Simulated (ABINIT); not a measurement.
## Beyond one shot: CdSe (Cadmoselite)

Aim: iterate the self-energy on CdSe (Cadmoselite) and follow the gap from cycle to cycle.

Method: PBE and many-body steps on it, plane waves, in ABINIT 10.8.3.

Report form: the programs' logs are mostly left out.

The database entry behind the starting cell differs from later determinations by our own check (inner coordinate of an old entry), so it need not match the best structure at ambient conditions.

### 1. The starting structure

It takes space group P6_3mc (No. 186, hexagonal). The conventional cell has a = 4.300 Å, b = 4.300 Å, c = 7.020 Å, α = 90.00°, β = 90.00°, γ = 120.00°. Nearest to Cd lie 4 Se at 2.61 to 2.70 Å. Nearest to Se lie 4 Cd at 2.61 to 2.70 Å. Farther neighbours and most contacts between anions are not listed.

The cell and positions come from the Crystallography Open Database and are kept as given unless a step says otherwise.

### 2. Empty states on the mesh, 3×3×2 mesh, 128 bands

This step: ABINIT 10.8.3; DFT, PBE, plane waves, norm-conserving pseudopotentials.

The sums over transitions need many empty states on a uniform mesh; this step solves for them.

Input file run.abi:

```
acell 3*1.0 Angstrom
rprim 
  4.300000000016 -0.000000000004 0.000000000000
  -2.150000000005 3.723909236288 0.000000000000
  0.000000000000 0.000000000000 7.020000000000
ntypat 2
znucl 48 34
natom 4
typat 1 1 2 2
xred 
  0.333333333333 0.666666666667 0.000000000000
  0.666666666667 0.333333333333 0.500000000000
  0.333333333333 0.666666666667 0.385000000000
  0.666666666667 0.333333333333 0.885000000000
pp_dirpath "pseudos"
pseudos "Cd.upf, Se.upf"
ecut 48
ngkpt 3 3 2
nshiftk 1
shiftk 0 0 0
kptopt 1
chksymbreak 0
iscf -2
irdden 1
istwfk *1
nband 128
nbdbuf 10
tolwfr 1e-09
nstep 60
prtvol 0
indata_prefix "in"
outdata_prefix "out"
tmpdata_prefix "tmp"
```

The run is started by

```console
OMP_NUM_THREADS=1 mpirun -n 8 abinit run.abi > log
```

Run time: 71 s. Hardware: 8 MPI ranks of Intel Xeon Platinum 8488C (Sapphire Rapids), shared host; peak memory 0.99 GiB.

Numbers from this step:

```yaml
gap: 0.7010 eV
k_of_the_valence_top: 0, 0, 0
k_of_the_conduction_bottom: 0, 0, 0
least_direct_gap: 0.7010 eV
k_points_computed: 6
lowest_point_of_the_top_converged_band_above_the_valence_top: 38.40 eV
```

On this mesh the gap is 0.701 eV.

The density comes from a self-consistent run that is not shown.

### 3. Screening, 3×3×2 mesh, 118 bands, screening to 106.1 eV

The RPA dielectric matrix is built and inverted for each q.

This step: RPA screening on PBE, plane waves, norm-conserving pseudopotentials.

run.abi: that of step 2 with these lines changed.

```diff
@@ -22,10 +22,11 @@
 chksymbreak 0
-iscf -2
-irdden 1
 istwfk *1
-nband 128
-nbdbuf 10
-tolwfr 1e-09
-nstep 60
-prtvol 0
+occopt 1
+irdwfk 1
+optdriver 3
+nband 118
+ecuteps 3.9
+inclvkb 2
+awtr 1
+symchi 1
 indata_prefix "in"
```

The job ended after 48 s (8 MPI ranks; peak memory 3.4 GiB; 6.4 min of CPU time).

This step gave:

```
ε∞ with local fields, on this mesh, along the program's q direction : 45.19
the same without local fields                                       : 47.49
plasma frequency                                                    : 32.85 eV
plane waves in the screening matrix                                 : 287
```

Local fields lower ε∞ by 5 %. On a Γ-centred mesh this coarse the value itself is usually too large, while a short band sum pulls it down.

### 4. G0W0

The self-energy is evaluated for the states that the input lists, and the levels follow from it, in one-shot runs by the linearised quasiparticle equation.

This step: G0W0 on PBE, plane waves, norm-conserving pseudopotentials.

run.abi: that of step 3 with these lines changed.

```diff
@@ -25,8 +25,15 @@
 irdwfk 1
-optdriver 3
+optdriver 4
 nband 118
+gwcalctyp 0
+ecutsigx 48
+symsigma 1
+nkptgw 1
+kptgw 
+  0.0000000000 0.0000000000 0.0000000000
+bdgw 
+  43 46
 ecuteps 3.9
-inclvkb 2
-awtr 1
-symchi 1
+irdscr 1
+ppmodel 1
 indata_prefix "in"
```

It took 5.5 s on 8 MPI ranks; peak memory 2.3 GiB; 42 s of CPU time.

Numbers from this step:

- G0W0 gap on the points computed: 1.229 eV
- starting gap on the mesh: 0.7010 eV
- k of the valence top: 0, 0, 0
- k of the conduction bottom: 0, 0, 0
- Z at the valence top: 0.795
- Z at the conduction bottom: 0.817
- least direct G0W0 gap on the computed points: 1.229 eV

The gap on the mesh goes from 0.70 eV to 1.23 eV, a correction of +0.53 eV.

### 5. evGW0, cycle 1

This step: evGW0 on PBE, plane waves, norm-conserving pseudopotentials.

run.abi: that of step 4 with these lines changed.

```diff
@@ -27,10 +27,20 @@
 nband 118
-gwcalctyp 0
+gwcalctyp 10
 ecutsigx 48
 symsigma 1
-nkptgw 1
+nkptgw 6
 kptgw 
   0.0000000000 0.0000000000 0.0000000000
+  0.3333333333 0.0000000000 0.0000000000
+  0.3333333333 0.3333333333 0.0000000000
+  0.0000000000 0.0000000000 0.5000000000
+  0.3333333333 0.0000000000 0.5000000000
+  0.3333333333 0.3333333333 0.5000000000
 bdgw 
-  43 46
+  29 52
+  29 52
+  29 52
+  29 52
+  29 52
+  29 52
 ecuteps 3.9
```

Elapsed: 1.7 min, on 8 MPI ranks; peak memory 6.8 GiB; 14 min of CPU time.

This step gave:

| Property | Result |
| --- | --- |
| quasiparticle gap on the mesh | 1.311 eV |
| gap of the density functional on the mesh | 0.7010 eV |
| k of the valence top | 0, 0, 0 |
| k of the conduction bottom | 0, 0, 0 |
| Z at the valence top | 0.795 |
| Z at the conduction bottom | 0.817 |
| least direct quasiparticle gap on the computed points | 1.311 eV |

Against G0W0 in ABINIT (3×3×2 mesh, 118 bands, screening to 106.1 eV, Godby-Needs plasmon pole), the gap moves by +0.082 eV. This first cycle still uses the starting levels; it takes the full correction, at all points of the mesh, and its linearised value is 1.203 eV, which differs from the one-shot value, so the two runs differ in points or set-up as well.

### 6. evGW0, cycle 2

The corrected levels of the last cycle go back in.

run.abi: that of step 5 with these lines changed.

```diff
@@ -48,2 +48,3 @@
 ppmodel 1
+irdqps 1
 indata_prefix "in"
```

Elapsed: 1.8 min, on 8 MPI ranks; peak memory 6.8 GiB.

This step gave:

```yaml
quasiparticle_gap_on_the_mesh: 1.286 eV
gap_of_the_density_functional_on_the_mesh: 0.7010 eV
k_of_the_valence_top: 0, 0, 0
k_of_the_conduction_bottom: 0, 0, 0
least_direct_quasiparticle_gap_on_the_computed_points: 1.286 eV
```

Against the cycle before, the gap moves by −0.025 eV.

### 7. evGW0, cycle 3

run.abi is that of step 6.

Wall time 1.8 min (8 MPI ranks); peak memory 6.8 GiB; 14 min of CPU time.

This step gave:

```yaml
quasiparticle_gap_on_the_mesh: 1.284 eV
gap_of_the_density_functional_on_the_mesh: 0.7010 eV
k_of_the_valence_top: 0, 0, 0
k_of_the_conduction_bottom: 0, 0, 0
least_direct_quasiparticle_gap_on_the_computed_points: 1.284 eV
```

Against the cycle before, the gap moves by −0.002 eV.

### 8. Screening, 3×3×2 mesh, 118 bands, screening to 106.1 eV

This step: RPA screening on PBE, plane waves, norm-conserving pseudopotentials.

Input file run.abi:

```
acell 3*1.0 Angstrom
rprim 
  4.300000000016 -0.000000000004 0.000000000000
  -2.150000000005 3.723909236288 0.000000000000
  0.000000000000 0.000000000000 7.020000000000
ntypat 2
znucl 48 34
natom 4
typat 1 1 2 2
xred 
  0.333333333333 0.666666666667 0.000000000000
  0.666666666667 0.333333333333 0.500000000000
  0.333333333333 0.666666666667 0.385000000000
  0.666666666667 0.333333333333 0.885000000000
pp_dirpath "pseudos"
pseudos "Cd.upf, Se.upf"
ecut 48
ngkpt 3 3 2
nshiftk 1
shiftk 0 0 0
kptopt 1
chksymbreak 0
istwfk *1
occopt 1
irdwfk 1
optdriver 3
nband 118
ecuteps 3.9
inclvkb 2
awtr 1
symchi 1
gwcalctyp 10
mbpt_sciss 0.758 eV
nqptdm 1
qptdm 
  0 0 0
indata_prefix "in"
outdata_prefix "out"
tmpdata_prefix "tmp"
```

Run time: 33 s. Hardware: 8 MPI ranks; peak memory 3.4 GiB; 4.3 min of CPU time.

Numbers from this step:

```
ε∞ with local fields, on this mesh, along the program's q direction : 25.02
the same without local fields                                       : 26.05
plasma frequency                                                    : 32.85 eV
plane waves in the screening matrix                                 : 287
```

This screening uses the functional's bands under a rigid shift, the mean opening of the cycle before.

### 9. Screening, 3×3×2 mesh, 118 bands, screening to 106.1 eV

This step: RPA screening on PBE from quasiparticle energies, plane waves, norm-conserving pseudopotentials.

run.abi: that of step 8 with these lines changed.

```diff
@@ -31,7 +31,11 @@
 symchi 1
+irdqps 1
 gwcalctyp 10
-mbpt_sciss 0.758 eV
-nqptdm 1
+nqptdm 5
 qptdm 
-  0 0 0
+  0.3333333333 0.0000000000 0.0000000000
+  0.3333333333 0.3333333333 0.0000000000
+  0.0000000000 0.0000000000 0.5000000000
+  0.3333333333 0.0000000000 0.5000000000
+  0.3333333333 0.3333333333 0.5000000000
 indata_prefix "in"
```

Input file mrgscr.stdin:

```
2
merged
q0_SCR
out_SCR
1
```

The run is started by

```console
OMP_NUM_THREADS=1 mpirun -n 8 abinit run.abi > log; mrgscr < mrgscr.stdin
```

Wall time 24 s (8 MPI ranks); peak memory 3.1 GiB.

Numbers from this step:

```
plasma frequency                    : 32.85 eV
plane waves in the screening matrix : 287
```

This screening reads the quasiparticle levels of the cycle before.

### 10. evGW, cycle 1

This step: evGW on PBE, plane waves, norm-conserving pseudopotentials.

run.abi: that of step 9 with these lines changed.

```diff
@@ -25,12 +25,10 @@
 irdwfk 1
-optdriver 3
+optdriver 4
 nband 118
-ecuteps 3.9
-inclvkb 2
-awtr 1
-symchi 1
-irdqps 1
 gwcalctyp 10
-nqptdm 5
-qptdm 
+ecutsigx 48
+symsigma 1
+nkptgw 6
+kptgw 
+  0.0000000000 0.0000000000 0.0000000000
   0.3333333333 0.0000000000 0.0000000000
@@ -40,2 +38,13 @@
   0.3333333333 0.3333333333 0.5000000000
+bdgw 
+  29 52
+  29 52
+  29 52
+  29 52
+  29 52
+  29 52
+ecuteps 3.9
+irdscr 1
+ppmodel 1
+irdqps 1
 indata_prefix "in"
```

The run is started by

```console
OMP_NUM_THREADS=1 mpirun -n 8 abinit run.abi > log
```

The job ended after 1.8 min (8 MPI ranks; peak memory 6.8 GiB).

Numbers from this step:

```yaml
quasiparticle_gap_on_the_mesh: 1.413 eV
gap_of_the_density_functional_on_the_mesh: 0.7010 eV
k_of_the_valence_top: 0, 0, 0
k_of_the_conduction_bottom: 0, 0, 0
least_direct_quasiparticle_gap_on_the_computed_points: 1.413 eV
```

Against G0W0 in ABINIT (3×3×2 mesh, 118 bands, screening to 106.1 eV, Godby-Needs plasmon pole), the gap moves by +0.184 eV.

### 11. Screening, 3×3×2 mesh, 118 bands, screening to 106.1 eV

This step: RPA screening on PBE, plane waves, norm-conserving pseudopotentials.

Input file run.abi:

```
acell 3*1.0 Angstrom
rprim 
  4.300000000016 -0.000000000004 0.000000000000
  -2.150000000005 3.723909236288 0.000000000000
  0.000000000000 0.000000000000 7.020000000000
ntypat 2
znucl 48 34
natom 4
typat 1 1 2 2
xred 
  0.333333333333 0.666666666667 0.000000000000
  0.666666666667 0.333333333333 0.500000000000
  0.333333333333 0.666666666667 0.385000000000
  0.666666666667 0.333333333333 0.885000000000
pp_dirpath "pseudos"
pseudos "Cd.upf, Se.upf"
ecut 48
ngkpt 3 3 2
nshiftk 1
shiftk 0 0 0
kptopt 1
chksymbreak 0
istwfk *1
occopt 1
irdwfk 1
optdriver 3
nband 118
ecuteps 3.9
inclvkb 2
awtr 1
symchi 1
gwcalctyp 10
mbpt_sciss 0.912 eV
nqptdm 1
qptdm 
  0 0 0
indata_prefix "in"
outdata_prefix "out"
tmpdata_prefix "tmp"
```

Run time: 32 s. Hardware: 8 MPI ranks; peak memory 3.4 GiB.

This step gave:

* ε∞ with local fields, on this mesh, along the program's q direction: 23.13
* the same without local fields: 24.07
* plasma frequency: 32.85 eV
* plane waves in the screening matrix: 287

This screening uses the functional's bands under a rigid shift, the mean opening of the cycle before.

### 12. Screening, 3×3×2 mesh, 118 bands, screening to 106.1 eV

This step: RPA screening on PBE from quasiparticle energies, plane waves, norm-conserving pseudopotentials.

run.abi: that of step 11 with these lines changed.

```diff
@@ -31,7 +31,11 @@
 symchi 1
+irdqps 1
 gwcalctyp 10
-mbpt_sciss 0.912 eV
-nqptdm 1
+nqptdm 5
 qptdm 
-  0 0 0
+  0.3333333333 0.0000000000 0.0000000000
+  0.3333333333 0.3333333333 0.0000000000
+  0.0000000000 0.0000000000 0.5000000000
+  0.3333333333 0.0000000000 0.5000000000
+  0.3333333333 0.3333333333 0.5000000000
 indata_prefix "in"
```

mrgscr.stdin is that of step 9.

The run is started by

```console
OMP_NUM_THREADS=1 mpirun -n 8 abinit run.abi > log; mrgscr < mrgscr.stdin
```

Wall time 23 s (8 MPI ranks); peak memory 3.1 GiB; 3.1 min of CPU time.

Numbers from this step:

- plasma frequency: 32.85 eV
- plane waves in the screening matrix: 287

This screening reads the quasiparticle levels of the cycle before.

### 13. evGW, cycle 2

This step: evGW on PBE, plane waves, norm-conserving pseudopotentials.

run.abi: that of step 12 with these lines changed.

```diff
@@ -25,12 +25,10 @@
 irdwfk 1
-optdriver 3
+optdriver 4
 nband 118
-ecuteps 3.9
-inclvkb 2
-awtr 1
-symchi 1
-irdqps 1
 gwcalctyp 10
-nqptdm 5
-qptdm 
+ecutsigx 48
+symsigma 1
+nkptgw 6
+kptgw 
+  0.0000000000 0.0000000000 0.0000000000
   0.3333333333 0.0000000000 0.0000000000
@@ -40,2 +38,13 @@
   0.3333333333 0.3333333333 0.5000000000
+bdgw 
+  29 52
+  29 52
+  29 52
+  29 52
+  29 52
+  29 52
+ecuteps 3.9
+irdscr 1
+ppmodel 1
+irdqps 1
 indata_prefix "in"
```

The run is started by

```console
OMP_NUM_THREADS=1 mpirun -n 8 abinit run.abi > log
```

Run time: 1.8 min. Hardware: 8 MPI ranks; peak memory 6.8 GiB; 14 min of CPU time.

This step gave:

* quasiparticle gap on the mesh: 1.426 eV
* gap of the density functional on the mesh: 0.7010 eV
* k of the valence top: 0, 0, 0
* k of the conduction bottom: 0, 0, 0
* least direct quasiparticle gap on the computed points: 1.426 eV

Against the cycle before, the gap moves by +0.013 eV.

### 14. Screening, 3×3×2 mesh, 118 bands, screening to 106.1 eV

This step: RPA screening on PBE, plane waves, norm-conserving pseudopotentials.

Input file run.abi:

```
acell 3*1.0 Angstrom
rprim 
  4.300000000016 -0.000000000004 0.000000000000
  -2.150000000005 3.723909236288 0.000000000000
  0.000000000000 0.000000000000 7.020000000000
ntypat 2
znucl 48 34
natom 4
typat 1 1 2 2
xred 
  0.333333333333 0.666666666667 0.000000000000
  0.666666666667 0.333333333333 0.500000000000
  0.333333333333 0.666666666667 0.385000000000
  0.666666666667 0.333333333333 0.885000000000
pp_dirpath "pseudos"
pseudos "Cd.upf, Se.upf"
ecut 48
ngkpt 3 3 2
nshiftk 1
shiftk 0 0 0
kptopt 1
chksymbreak 0
istwfk *1
occopt 1
irdwfk 1
optdriver 3
nband 118
ecuteps 3.9
inclvkb 2
awtr 1
symchi 1
gwcalctyp 10
mbpt_sciss 0.927 eV
nqptdm 1
qptdm 
  0 0 0
indata_prefix "in"
outdata_prefix "out"
tmpdata_prefix "tmp"
```

The job ended after 33 s (8 MPI ranks; peak memory 3.4 GiB; 4.4 min of CPU time).

This step gave:

```
ε∞ with local fields, on this mesh, along the program's q direction : 22.96
the same without local fields                                       : 23.90
plasma frequency                                                    : 32.85 eV
plane waves in the screening matrix                                 : 287
```

This screening uses the functional's bands under a rigid shift, the mean opening of the cycle before.

### 15. Screening, 3×3×2 mesh, 118 bands, screening to 106.1 eV

This step: RPA screening on PBE from quasiparticle energies, plane waves, norm-conserving pseudopotentials.

run.abi: that of step 14 with these lines changed.

```diff
@@ -31,7 +31,11 @@
 symchi 1
+irdqps 1
 gwcalctyp 10
-mbpt_sciss 0.927 eV
-nqptdm 1
+nqptdm 5
 qptdm 
-  0 0 0
+  0.3333333333 0.0000000000 0.0000000000
+  0.3333333333 0.3333333333 0.0000000000
+  0.0000000000 0.0000000000 0.5000000000
+  0.3333333333 0.0000000000 0.5000000000
+  0.3333333333 0.3333333333 0.5000000000
 indata_prefix "in"
```

mrgscr.stdin is that of step 12.

The run is started by

```console
OMP_NUM_THREADS=1 mpirun -n 8 abinit run.abi > log; mrgscr < mrgscr.stdin
```

It took 23 s on 8 MPI ranks; peak memory 3.1 GiB.

This step gave:

```
plasma frequency                    : 32.85 eV
plane waves in the screening matrix : 287
```

This screening reads the quasiparticle levels of the cycle before.

### 16. evGW, cycle 3

This step: evGW on PBE, plane waves, norm-conserving pseudopotentials.

run.abi: that of step 15 with these lines changed.

```diff
@@ -25,12 +25,10 @@
 irdwfk 1
-optdriver 3
+optdriver 4
 nband 118
-ecuteps 3.9
-inclvkb 2
-awtr 1
-symchi 1
-irdqps 1
 gwcalctyp 10
-nqptdm 5
-qptdm 
+ecutsigx 48
+symsigma 1
+nkptgw 6
+kptgw 
+  0.0000000000 0.0000000000 0.0000000000
   0.3333333333 0.0000000000 0.0000000000
@@ -40,2 +38,13 @@
   0.3333333333 0.3333333333 0.5000000000
+bdgw 
+  29 52
+  29 52
+  29 52
+  29 52
+  29 52
+  29 52
+ecuteps 3.9
+irdscr 1
+ppmodel 1
+irdqps 1
 indata_prefix "in"
```

The run is started by

```console
OMP_NUM_THREADS=1 mpirun -n 8 abinit run.abi > log
```

Elapsed: 1.8 min, on 8 MPI ranks; peak memory 6.8 GiB.

Numbers from this step:

```yaml
quasiparticle_gap_on_the_mesh: 1.427 eV
gap_of_the_density_functional_on_the_mesh: 0.7010 eV
k_of_the_valence_top: 0, 0, 0
k_of_the_conduction_bottom: 0, 0, 0
least_direct_quasiparticle_gap_on_the_computed_points: 1.427 eV
```

Against the cycle before, the gap moves by +0.001 eV.

### 17. Side by side

Times are wall times on 8 MPI ranks of Intel Xeon Platinum 8488C (Sapphire Rapids), shared host, good to a factor of about two. A run's time includes the screening step that it read.

```csv
run,mesh,bands,screening cutoff (eV),DFT gap (eV),gap on the mesh (eV),direct (eV),ε∞ used,time
G0W0,3×3×2,118,106.1,0.701,1.229,1.229,45.19,54 s
"evGW0, cycle 1",3×3×2,118,106.1,0.701,1.311,1.311,45.19,2.5 min
"evGW0, cycle 2",3×3×2,118,106.1,0.701,1.286,1.286,45.19,2.6 min
"evGW0, cycle 3",3×3×2,118,106.1,0.701,1.284,1.284,45.19,2.6 min
"evGW, cycle 1",3×3×2,118,106.1,0.701,1.413,1.413,25.02,2.7 min
"evGW, cycle 2",3×3×2,118,106.1,0.701,1.426,1.426,23.13,2.7 min
"evGW, cycle 3",3×3×2,118,106.1,0.701,1.427,1.427,22.96,2.7 min
```

### 18. Results

| Property | Result |
| --- | --- |
| G0W0 | 1.229 eV |
| evGW0, cycle 1 | 1.311 eV |
| evGW0, cycle 2 | 1.286 eV |
| evGW0, cycle 3 | 1.284 eV |
| evGW, cycle 1 | 1.413 eV |
| evGW, cycle 2 | 1.426 eV |
| evGW, cycle 3 | 1.427 eV |
| known limits | not at the basis limit; mesh may overstate the screening; no spin-orbit coupling; coarse k mesh |

Only the bands that the input lists are updated; the others, empty or deep, keep the functional's energies or take a rigid shift. The evGW loop starts from the last levels of evGW0, so its cycles and time come on top of those. evGW0 ends at 1.28 eV, +0.06 eV from G0W0, after 3 cycles that took 5.3 min beside the first screening; the last moved the gap by 0.002 eV. evGW ends at 1.43 eV, +0.20 eV from G0W0, after 3 cycles that took 8.2 min beside the first screening; the last moved the gap by 0.001 eV. The first cycle of evGW0 takes the full correction, without the factor Z, so it overshoots the one-shot value. Bands and cutoff are finite, so the gap is not at the basis limit. The miss can reach some tenths of an eV and take either sign; the mesh is an error of its own. The 3×3×2 mesh is coarse for this cell, which bears on the long-range parts of exchange and screening. For the PBE start: The RPA ε∞ on this mesh reaches over 25; with a narrow direct gap a coarse mesh can overstate it, and the correction is then too small. In the updated screening the q = 0 part is built from Kohn-Sham bands under a rigid shift, the other q from the quasiparticle levels. The many-body steps are scalar-relativistic: spin-orbit coupling is not in them.

[Paths, hosts, dates, memory and timing lines, banners, echoed tables and standing remarks are left out of the program output.]

[Logs are printed without paths, hosts, clocks, repeated set-up lines and the standing remarks that a program may print on its own settings, such as how far it seeks lower states.]

[Runs of the session that timed out or met a known fault of the program may be left out.]

[Hosts, paths, dates, database ids (printed as entryN), source tags and the programs' standing remarks are cut or masked in the printed files.]

[G0W0 gaps are taken among the corrected bands and points alone; a level outside them can change the order at an edge.]

[Where the unnamed code stands beside ABINIT at settings called matched, ABINIT's density can come from a denser mesh and the files from another edition; pairs whose starting gaps differed by over 0.03 eV were left out, so agreement reads better than it is.]
